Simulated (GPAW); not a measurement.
An input for GPAW 26.7.0 (BaAlGeH (P3m1)):

```python
import json
import numpy as np
from gpaw.mpi import world
from gpaw.response.g0w0 import G0W0

gw = G0W0('full.gpw',
    filename='gw',
    kpts=[0, 1],
    bands=(7, 11),
    ecut=65,
    nbands=101,
    integrate_gamma='1BZ',
    ppa=True)
gw.calculate()
res = {mode: {k: v for k, v in r.items() if k != 'sigma_eskwn'}
       for mode, r in gw.all_results.items()}

if world.rank == 0:
    with open('result.json', 'w') as f:
        json.dump(res, f, default=lambda x: x.tolist())
```

```sh
mpirun -n 4 gpaw python run.py
```

The stored states that it reads are on a 3×3×2 mesh. The structure is trigonal, space group P3m1 (No. 156). The conventional cell has a = 4.345 Å, b = 4.345 Å, c = 5.216 Å, α = 90.00°, β = 90.00°, γ = 120.00°. Nearest to Ba lie 3 H at 2.60 Å. Nearest to Al lie 1 H at 1.73 Å and 3 Ge at 2.55 Å. Ge has 3 Al at 2.55 Å nearest. Nearest to H lie 1 Al at 1.73 Å and 3 Ba at 2.60 Å. Farther neighbours are not listed.

Estimate wall time and host memory on 4 MPI ranks of Arm Neoverse V2, shared host.

It took 93 s; on shared hardware allow 47 s to 3.1 min. Peak host memory was 1.5 GiB.

The screening grows as filled bands × empty bands × pairs of k points, times the square of the screening basis for the matrix.

[Paths, hosts, dates, memory and timing lines, banners, echoed tables and standing remarks are left out of the program output.]

[Logs are printed without paths, hosts, clocks, repeated set-up lines and the standing remarks that a program may print on its own settings, such as how far it seeks lower states.]

[Runs of the session that timed out or met a known fault of the program may be left out.]

[Hosts, paths, dates, database ids (printed as entryN), source tags and the programs' standing remarks are cut or masked in the printed files.]
